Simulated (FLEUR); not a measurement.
## EuO: magnetism against the volume

Aim: follow the moments and order energies of EuO as the volume changes.

Program: FLEUR MaX-R8.1. Level of theory: PBE with U = 6 eV on Eu f; all-electron FLAPW, Dirac cores, scalar-relativistic bands. Results are calculated unless marked as measured.

## 1. Starting point

The structure is cubic, space group Fm-3m (No. 225). The conventional cell has a = 5.144 Å, b = 5.144 Å, c = 5.144 Å, α = 90.00°, β = 90.00°, γ = 90.00°. Nearest to Eu lie 6 O at 2.57 Å. O has 6 Eu at 2.57 Å nearest. Farther neighbours and most contacts between anions are not listed.

As a file:

```
Eu O
1.0
     0.00000    2.57195    2.57195
     2.57195    0.00000    2.57195
     2.57195    2.57195    0.00000
Eu O
1 1
Direct
  0.00000 0.00000 0.00000
  0.50000 0.50000 0.50000
```

## 2. Factor 1, start ferro +

The scan starts at the cell as given. The U counters the self-interaction that shrinks the moments of a localised shell.

All lengths change alike; the factor is that of the volume. Atoms keep their fractional places. Spheres, Kmax and the mesh are the same at all points, the spheres being those of the tightest cell. The file n_mmp_mat seeds the f occupations with whole cubic orbitals by Hund's first rule, so that the U acts from the first pass. inpgen writes inp.xml from crystal.txt; cutoffs, mixing, functional, smearing and local orbitals are then set in the file. The k list default-1 (kpts.xml, not shown) is a Γ-centred 8×8×8 mesh; where the ranks do not divide the number of points, some are split in two of half the weight.

inp.xml reads:

```
<?xml version="1.0" encoding="UTF-8" standalone="no"?>
<fleurInput fleurInputVersion="0.39">
   <comment>
      EuO
   </comment>
   <calculationSetup>
      <cutoffs Kmax="3.66" Gmax="11.0" GmaxXC="11.0" numbands="0"/>
      <scfLoop itmax="110" minDistance="0.0001" maxIterBroyd="15" imix="Anderson" alpha="0.05" precondParam="0.0" spinf="2.0" sdNocoIR="T"/>
      <coreElectrons ctail="T" frcor="F" kcrel="0" coretail_lmax="0"/>
      <xcFunctional name="pbe" relativisticCorrections="F"/>
      <magnetism jspins="2"/>
      <soc l_soc="F" theta="0.0" phi="0.0" spav="F"/>
      <expertModes spex="0" secvar="F"/>
      <geometryOptimization l_f="F" forcealpha="1.0" forcemix="BFGS" epsdisp="0.00001" epsforce="0.00001"/>
      <ldaU l_linMix="F" mixParam="0.05" spinf="1.0"/>
   </calculationSetup>
   <cell>
      <bzIntegration valenceElectrons="23.0" mode="hist" fermiSmearingEnergy="0.00183747">
         <kPointListSelection listName="default-1"/>
         <xi:include xmlns:xi="http://www.w3.org/2001/XInclude" href="kpts.xml"> </xi:include>
      </bzIntegration>
      <xi:include xmlns:xi="http://www.w3.org/2001/XInclude" href="sym.xml"> </xi:include>
      <bulkLattice scale="1.0">
         <bravaisMatrix>
            <row-1>    0.0000000000000000     4.8602811061649698     4.8602811061649698</row-1>
            <row-2>    4.8602811061649698     0.0000000000000000     4.8602811061649698</row-2>
            <row-3>    4.8602811061649698     4.8602811061649698     0.0000000000000000</row-3>
         </bravaisMatrix>
      </bulkLattice>
   </cell>
   <atomSpecies>
      <species name="Europium (7.000" element="Eu" atomicNumber="63">
         <mtSphere radius="2.8" gridPoints="925" logIncrement="0.014"/>
         <atomicCutoffs lmax="10" lnonsphr="8"/>
         <electronConfig flipSpins="F">
            <coreConfig>(1s1/2) (2s1/2) (2p1/2) (2p3/2) (3s1/2) (3p1/2) (3p3/2) (4s1/2) (3d3/2) (3d5/2) (4p1/2) (4p3/2) (4d3/2) (4d5/2)</coreConfig>
            <valenceConfig>(5s1/2) (5p1/2) (5p3/2) (6s1/2) (4f5/2) (4f7/2)</valenceConfig>
            <stateOccupation state="(4f5/2)" spinUp="3.0" spinDown="0.0"/>
            <stateOccupation state="(4f7/2)" spinUp="4.0" spinDown="0.0"/>
         </electronConfig>
         <energyParameters s="6" p="6" d="5" f="4"/>
         <ldaU l="3" U="6.0" J="0.0" l_amf="F"/>
         <lo type="SCLO" l="0" n="5" eDeriv="0"/>
         <lo type="SCLO" l="1" n="5" eDeriv="0"/>
      </species>
      <species name="Oxygen (O)" element="O" atomicNumber="8">
         <mtSphere radius="1.64" gridPoints="543" logIncrement="0.02"/>
         <atomicCutoffs lmax="6" lnonsphr="4"/>
         <electronConfig flipSpins="F">
            <coreConfig>(1s1/2)</coreConfig>
            <valenceConfig>(2s1/2) (2p1/2) (2p3/2)</valenceConfig>
            <stateOccupation state="(2p1/2)" spinUp="0.666667" spinDown="0.666667"/>
            <stateOccupation state="(2p3/2)" spinUp="1.333333" spinDown="1.333333"/>
         </electronConfig>
         <energyParameters s="2" p="2" d="3" f="4"/>
      </species>
   </atomSpecies>
   <atomGroups>
      <atomGroup species="Europium (7.000">
         <relPos label="                   1">.0000000000 .0000000000 .0000000000</relPos>
         <force calculate="T" relaxXYZ="TTT"/>
      </atomGroup>
      <atomGroup species="Oxygen (O)">
         <relPos label="                   2">1.000/2.000 1.000/2.000 1.000/2.000</relPos>
         <force calculate="T" relaxXYZ="TTT"/>
      </atomGroup>
   </atomGroups>
   <output dos="F" band="F" slice="F">
      <bandDOS minEnergy="-.5*Htr" maxEnergy="0.5*Htr" sigma="0.015" storeEVData="T"/>
      <plotting iplot="0" polar="F">
         <plot TwoD="T" vec1="  1.0  0.0  0.0" vec2="  0.0  1.0  0.0" vec3="  0.0  0.0  1.0" zero="  0.0  0.0  0.0" file="plot"/>
      </plotting>
      <moessbauerParams electricFieldGradient="F" isomerShift="F" coreHyperfine="F" valenceHyperfine="F"/>
   </output>
</fleurInput>
```

crystal.txt reads:

```
EuO
&input film=F cartesian=F /
0.00000000000  2.57195000000  2.57195000000
2.57195000000  0.00000000000  2.57195000000
2.57195000000  2.57195000000  0.00000000000
1.8897261246
1.0 1.0 1.0

2
63 0.00000000000  0.00000000000  0.00000000000 : 7.000
8 0.50000000000  0.50000000000  0.50000000000

&kpt div1=8 div2=8 div3=8 gamma=T /
```

Command:

```console
$ OMP_NUM_THREADS=1 inpgen -f crystal.txt > inpgen.log  # inp.xml is then edited as shown
$ OMP_NUM_THREADS=1 mpirun -n 8 fleur_MPI > fleur.log
```

Log:

```text
Welcome to FLEUR        (www.flapw.de)
      MaX-Release 8.1          (www.max-centre.eu)

 ========== k-point set info ==========
 Selected k-point list: default-1
 k-point list type: mesh
 0 x 0 x 0
 Number of k points: 32

 ------------Calculation Setup---------------------------
 Number of MPI-tasks      :            8
 Number of PE/node        :            8
 Number of OMP-threads    :            1
 k-points in parallel     :            8
 pe's per k-point         :            1
 No of k-point loops      :            4
 Eigenvalue solver        :       lapack
 Number of basis functions:          212
 Approximate size of matrices (H+S) per k-point:         0.001 GB
 --------------------------------------------------------
 Iteration:     1   Distance:      19.88230956 me/bohr^3
 Iteration:     2   Distance:      16.34775608 me/bohr^3
 Iteration:     3   Distance:       6.32577395 me/bohr^3
 Iteration:     4   Distance:       5.73990876 me/bohr^3
 Iteration:     5   Distance:       3.84034589 me/bohr^3
 Iteration:     6   Distance:       0.66804236 me/bohr^3
 Iteration:     7   Distance:       0.61083357 me/bohr^3
 Iteration:     8   Distance:       0.29355788 me/bohr^3
 Iteration:     9   Distance:       0.20396062 me/bohr^3
 Iteration:    10   Distance:       0.03940378 me/bohr^3
 Iteration:    11   Distance:       0.03535034 me/bohr^3
 Iteration:    12   Distance:       0.00893701 me/bohr^3
 Iteration:    13   Distance:       0.02099802 me/bohr^3
 Iteration:    14   Distance:       0.00126458 me/bohr^3
 Iteration:    15   Distance:       0.00083349 me/bohr^3
 Iteration:    16   Distance:       0.00065994 me/bohr^3
 Iteration:    17   Distance:       0.00022883 me/bohr^3
 Iteration:    18   Distance:       0.00013283 me/bohr^3
 Iteration:    19   Distance:       0.00003969 me/bohr^3

 ********************************************************************
 Run finished successfully
 Stop message:
   all done
 ********************************************************************

--- out.xml (last complete iteration) ---
<iteration numberForCurrentRun="   19" overallNumber="   19">
         [... left out ...]
         <bandgap value="0.3109282219" units="eV"/>
         <sumValenceSingleParticleEnergies value="-1.3677622465" units="Htr"/>
         <FermiEnergy value="0.3243515735" units="Htr"/>
         <valenceDensity>
            <mtCharges spin="1">
               <mtCharge atomType="1" total="11.1213195" s="1.0467115" p="2.9509851" d="0.2297578" f="6.8847696"/>
               <mtCharge atomType="2" total="2.5654749" s="0.8033814" p="1.7585905" d="0.0029809" f="0.0004442"/>
            </mtCharges>
            <mtCharges spin="2">
               <mtCharge atomType="1" total="4.1696951" s="1.0375545" p="2.9186515" d="0.1678294" f="0.0363408"/>
               <mtCharge atomType="2" total="2.6564877" s="0.8089059" p="1.8459382" d="0.0013709" f="0.0002262"/>
            </mtCharges>
            <spinDependentCharge spin="1" total="15.0000000" interstitial="1.3132056" mtSpheres="13.6867944"/>
            <spinDependentCharge spin="2" total="8.0000000" interstitial="1.1738172" mtSpheres="6.8261828"/>
            <totalCharge value="23.0000000000"/>
         </valenceDensity>
         [... left out ...]
         <magneticMomentsInMTSpheres units="muBohr">
            <globalMagMoment atomType="1" vec="0.00000   0.00000   6.95163"/>
            <localMagMoment atomType="1" vec="0.00000   0.00000   6.95163"/>
            <globalMagMoment atomType="2" vec="0.00000   0.00000  -0.09101"/>
            <localMagMoment atomType="2" vec="0.00000   0.00000  -0.09101"/>
         </magneticMomentsInMTSpheres>
         [... left out ...]
         <totalEnergy value="   -10927.8425454360" units="Htr">
            <sumOfEigenvalues value="    -6705.7745494884">
               <coreElectrons value="-6704.4067872419"/>
               <valenceElectrons value="-1.3677622465"/>
            </sumOfEigenvalues>
            <densityCoulombPotentialIntegral value="-18251.8346688178"/>
            <densityEffectivePotentialIntegral value="-18581.4857110869"/>
            <chargeDenXCDenIntegral value="-252.3552338066"/>
            <FockExchangeEnergyValence value="0.0000000000"/>
            <FockExchangeEnergyCore value="0.0000000000"/>
         [... left out ...]
            <dftUCorrection value="-0.7465824151"/>
            <tkbTimesEntropy value="0.0000074934"/>
            <freeEnergy value="-10927.8425529294"/>
            <extrapolationTo0K value="-10927.8425491827"/>
         </totalEnergy>
         [... left out ...]
         <ldaUDensityMatrixConvergence>
            <distance spin="1" distance="0.000001"/>
            <distance spin="2" distance="0.000000"/>
         </ldaUDensityMatrixConvergence>
         <densityConvergence units="me/bohr^3">
            <chargeDensity spin="1" distance="0.0000218217"/>
            <chargeDensity spin="2" distance="0.0000243438"/>
            <overallChargeDensity distance="0.0000237085"/>
            <spinDensity distance="0.0000396928"/>
         </densityConvergence>
      </iteration>
```

Wall time 16 s (8 MPI ranks of Arm Neoverse N1, shared host); peak memory 0.39 GiB.

This step gave:

```yaml
free_energy: -297361.7445 eV
program_s_band_gap_on_this_mesh_in_a_metal_only_a_level_spacing: 0.3109 eV
magnetization: 7 μB
final_state: ferromagnetic, with opposed induced moments
largest_moment: 6.952 μB
```

After 19 cycles the largest moment stands at 6.95 μB.

## 3. Factor 1, start antiferro q=(0,0,1/2) +-

The k list default-1 (kpts.xml, not shown) is a Γ-centred 8×8×4 mesh.

inp.xml, as its differences from that of step 2:

```diff
@@ -17,3 +17,3 @@
    <cell>
-      <bzIntegration valenceElectrons="23.0" mode="hist" fermiSmearingEnergy="0.00183747">
+      <bzIntegration valenceElectrons="46.0" mode="hist" fermiSmearingEnergy="0.00183747">
          <kPointListSelection listName="default-1"/>
@@ -26,3 +26,3 @@
             <row-2>    4.8602811061649698     0.0000000000000000     4.8602811061649698</row-2>
-            <row-3>    4.8602811061649698     4.8602811061649698     0.0000000000000000</row-3>
+            <row-3>    9.7205622123299396     9.7205622123299396     0.0000000000000000</row-3>
          </bravaisMatrix>
@@ -39,2 +39,16 @@
             <stateOccupation state="(4f7/2)" spinUp="4.0" spinDown="0.0"/>
+         </electronConfig>
+         <energyParameters s="6" p="6" d="5" f="4"/>
+         <ldaU l="3" U="6.0" J="0.0" l_amf="F"/>
+         <lo type="SCLO" l="0" n="5" eDeriv="0"/>
+         <lo type="SCLO" l="1" n="5" eDeriv="0"/>
+      </species>
+      <species name="Europium (-7.000" element="Eu" atomicNumber="63">
+         <mtSphere radius="2.8" gridPoints="925" logIncrement="0.014"/>
+         <atomicCutoffs lmax="10" lnonsphr="8"/>
+         <electronConfig flipSpins="F">
+            <coreConfig>(1s1/2) (2s1/2) (2p1/2) (2p3/2) (3s1/2) (3p1/2) (3p3/2) (4s1/2) (3d3/2) (3d5/2) (4p1/2) (4p3/2) (4d3/2) (4d5/2)</coreConfig>
+            <valenceConfig>(5s1/2) (5p1/2) (5p3/2) (6s1/2) (4f5/2) (4f7/2)</valenceConfig>
+            <stateOccupation state="(4f5/2)" spinUp="0.0" spinDown="3.0"/>
+            <stateOccupation state="(4f7/2)" spinUp="0.0" spinDown="4.0"/>
          </electronConfig>
@@ -62,4 +76,9 @@
       </atomGroup>
+      <atomGroup species="Europium (-7.000">
+         <relPos label="                   2">.0000000000 .0000000000 1.000/2.000</relPos>
+         <force calculate="T" relaxXYZ="TTT"/>
+      </atomGroup>
       <atomGroup species="Oxygen (O)">
-         <relPos label="                   2">1.000/2.000 1.000/2.000 1.000/2.000</relPos>
+         <relPos label="                   3">1.000/2.000 1.000/2.000 1.000/4.000</relPos>
+         <relPos label="                   4">1.000/2.000 1.000/2.000 -1.000/4.000</relPos>
          <force calculate="T" relaxXYZ="TTT"/>
```

crystal.txt reads:

```
EuO
&input film=F cartesian=F /
0.00000000000  2.57195000000  2.57195000000
2.57195000000  0.00000000000  2.57195000000
5.14390000000  5.14390000000  0.00000000000
1.8897261246
1.0 1.0 1.0

4
63 0.00000000000  0.00000000000  0.00000000000 : 7.000
63 0.00000000000  0.00000000000  0.50000000000 : -7.000
8 0.50000000000  0.50000000000  0.25000000000
8 0.50000000000  0.50000000000  0.75000000000

&kpt div1=8 div2=8 div3=4 gamma=T /
```

Log:

```text
[banner, memory and clock lines left out]
Welcome to FLEUR        (www.flapw.de)
      MaX-Release 8.1          (www.max-centre.eu)

 ========== k-point set info ==========
 Selected k-point list: default-1
 k-point list type: mesh
 0 x 0 x 0
 Number of k points: 80

 [... set-up left out ...]
 Iteration:     1   Distance:      19.81938582 me/bohr^3
 Iteration:     2   Distance:      16.32768524 me/bohr^3
 Iteration:     3   Distance:       6.34385735 me/bohr^3
 Iteration:     4   Distance:       5.60700088 me/bohr^3
 Iteration:     5   Distance:       4.18635724 me/bohr^3
 Iteration:     6   Distance:       1.10429399 me/bohr^3
 Iteration:     7   Distance:       0.75688532 me/bohr^3
 Iteration:     8   Distance:       0.32211092 me/bohr^3
[... lines left out ...]
 Iteration:    13   Distance:       0.00444130 me/bohr^3
 Iteration:    14   Distance:       0.00184632 me/bohr^3
 Iteration:    15   Distance:       0.00033664 me/bohr^3
 Iteration:    16   Distance:       0.00030804 me/bohr^3
 Iteration:    17   Distance:       0.00017226 me/bohr^3
 Iteration:    18   Distance:       0.00005846 me/bohr^3

 ********************************************************************
 Run finished successfully
 Stop message:
   all done
 ********************************************************************

--- out.xml (last complete iteration) ---
<iteration numberForCurrentRun="   18" overallNumber="   18">
         [... left out ...]
         <bandgap value="0.9156146712" units="eV"/>
         <sumValenceSingleParticleEnergies value="-2.6860650263" units="Htr"/>
         <FermiEnergy value="0.3097326952" units="Htr"/>
         [... left out ...]
         <magneticMomentsInMTSpheres units="muBohr">
            <globalMagMoment atomType="1" vec="0.00000   0.00000   6.93380"/>
            <globalMagMoment atomType="2" vec="0.00000   0.00000  -6.93381"/>
            <globalMagMoment atomType="3" vec="0.00000   0.00000   0.00001"/>
         </magneticMomentsInMTSpheres>
         [... left out ...]
         <totalEnergy value="   -21855.6837138188" units="Htr">
            <sumOfEigenvalues value="   -13411.2301154432">
               <coreElectrons value="-13408.5440504169"/>
               <valenceElectrons value="-2.6860650263"/>
            </sumOfEigenvalues>
         [... left out ...]
            <freeEnergy value="-21855.6837138188"/>
            <extrapolationTo0K value="-21855.6837138188"/>
         </totalEnergy>
         [... left out ...]
         <ldaUDensityMatrixConvergence>
            <distance spin="1" distance="0.000002"/>
            <distance spin="2" distance="0.000001"/>
         </ldaUDensityMatrixConvergence>
         <densityConvergence units="me/bohr^3">
            <chargeDensity spin="1" distance="0.0000389299"/>
            <chargeDensity spin="2" distance="0.0000405152"/>
            <overallChargeDensity distance="0.0000584568"/>
            <spinDensity distance="0.0000538224"/>
         </densityConvergence>
      </iteration>
```

It took 66 s on 8 MPI ranks; peak memory 0.67 GiB; 8.8 min of CPU time.

Spin moment in the muffin-tin sphere by atom:

```csv
atom,spin moment in the muffin-tin sphere (μB)
Eu1,6.93
Eu2,-6.93
O3,0.00
O4,0.00
```

Read from the output:

| Quantity | Value |
| --- | --- |
| free energy | -594723.4512 eV |
| program's band gap on this mesh (in a metal only a level spacing) | 0.9156 eV |
| magnetization | 0 μB |
| final state | antiferromagnetic |

After 18 cycles the largest moment stands at 6.93 μB.

[end of part 1 of 2]

[Logs and program files are shortened in this print: banners, set-up blocks, solver, clock and traceback lines can be left out without a mark of their own.]

[Logs are printed without paths, hosts, clocks, repeated set-up lines and the standing remarks that a program may print on its own settings, such as how far it seeks lower states.]

[Hosts, paths, dates, database ids (printed as entryN), source tags and the programs' standing remarks are cut or masked in the printed files.]

[Where a cell is said to come from a database of computed structures, the database is the Materials Project.]
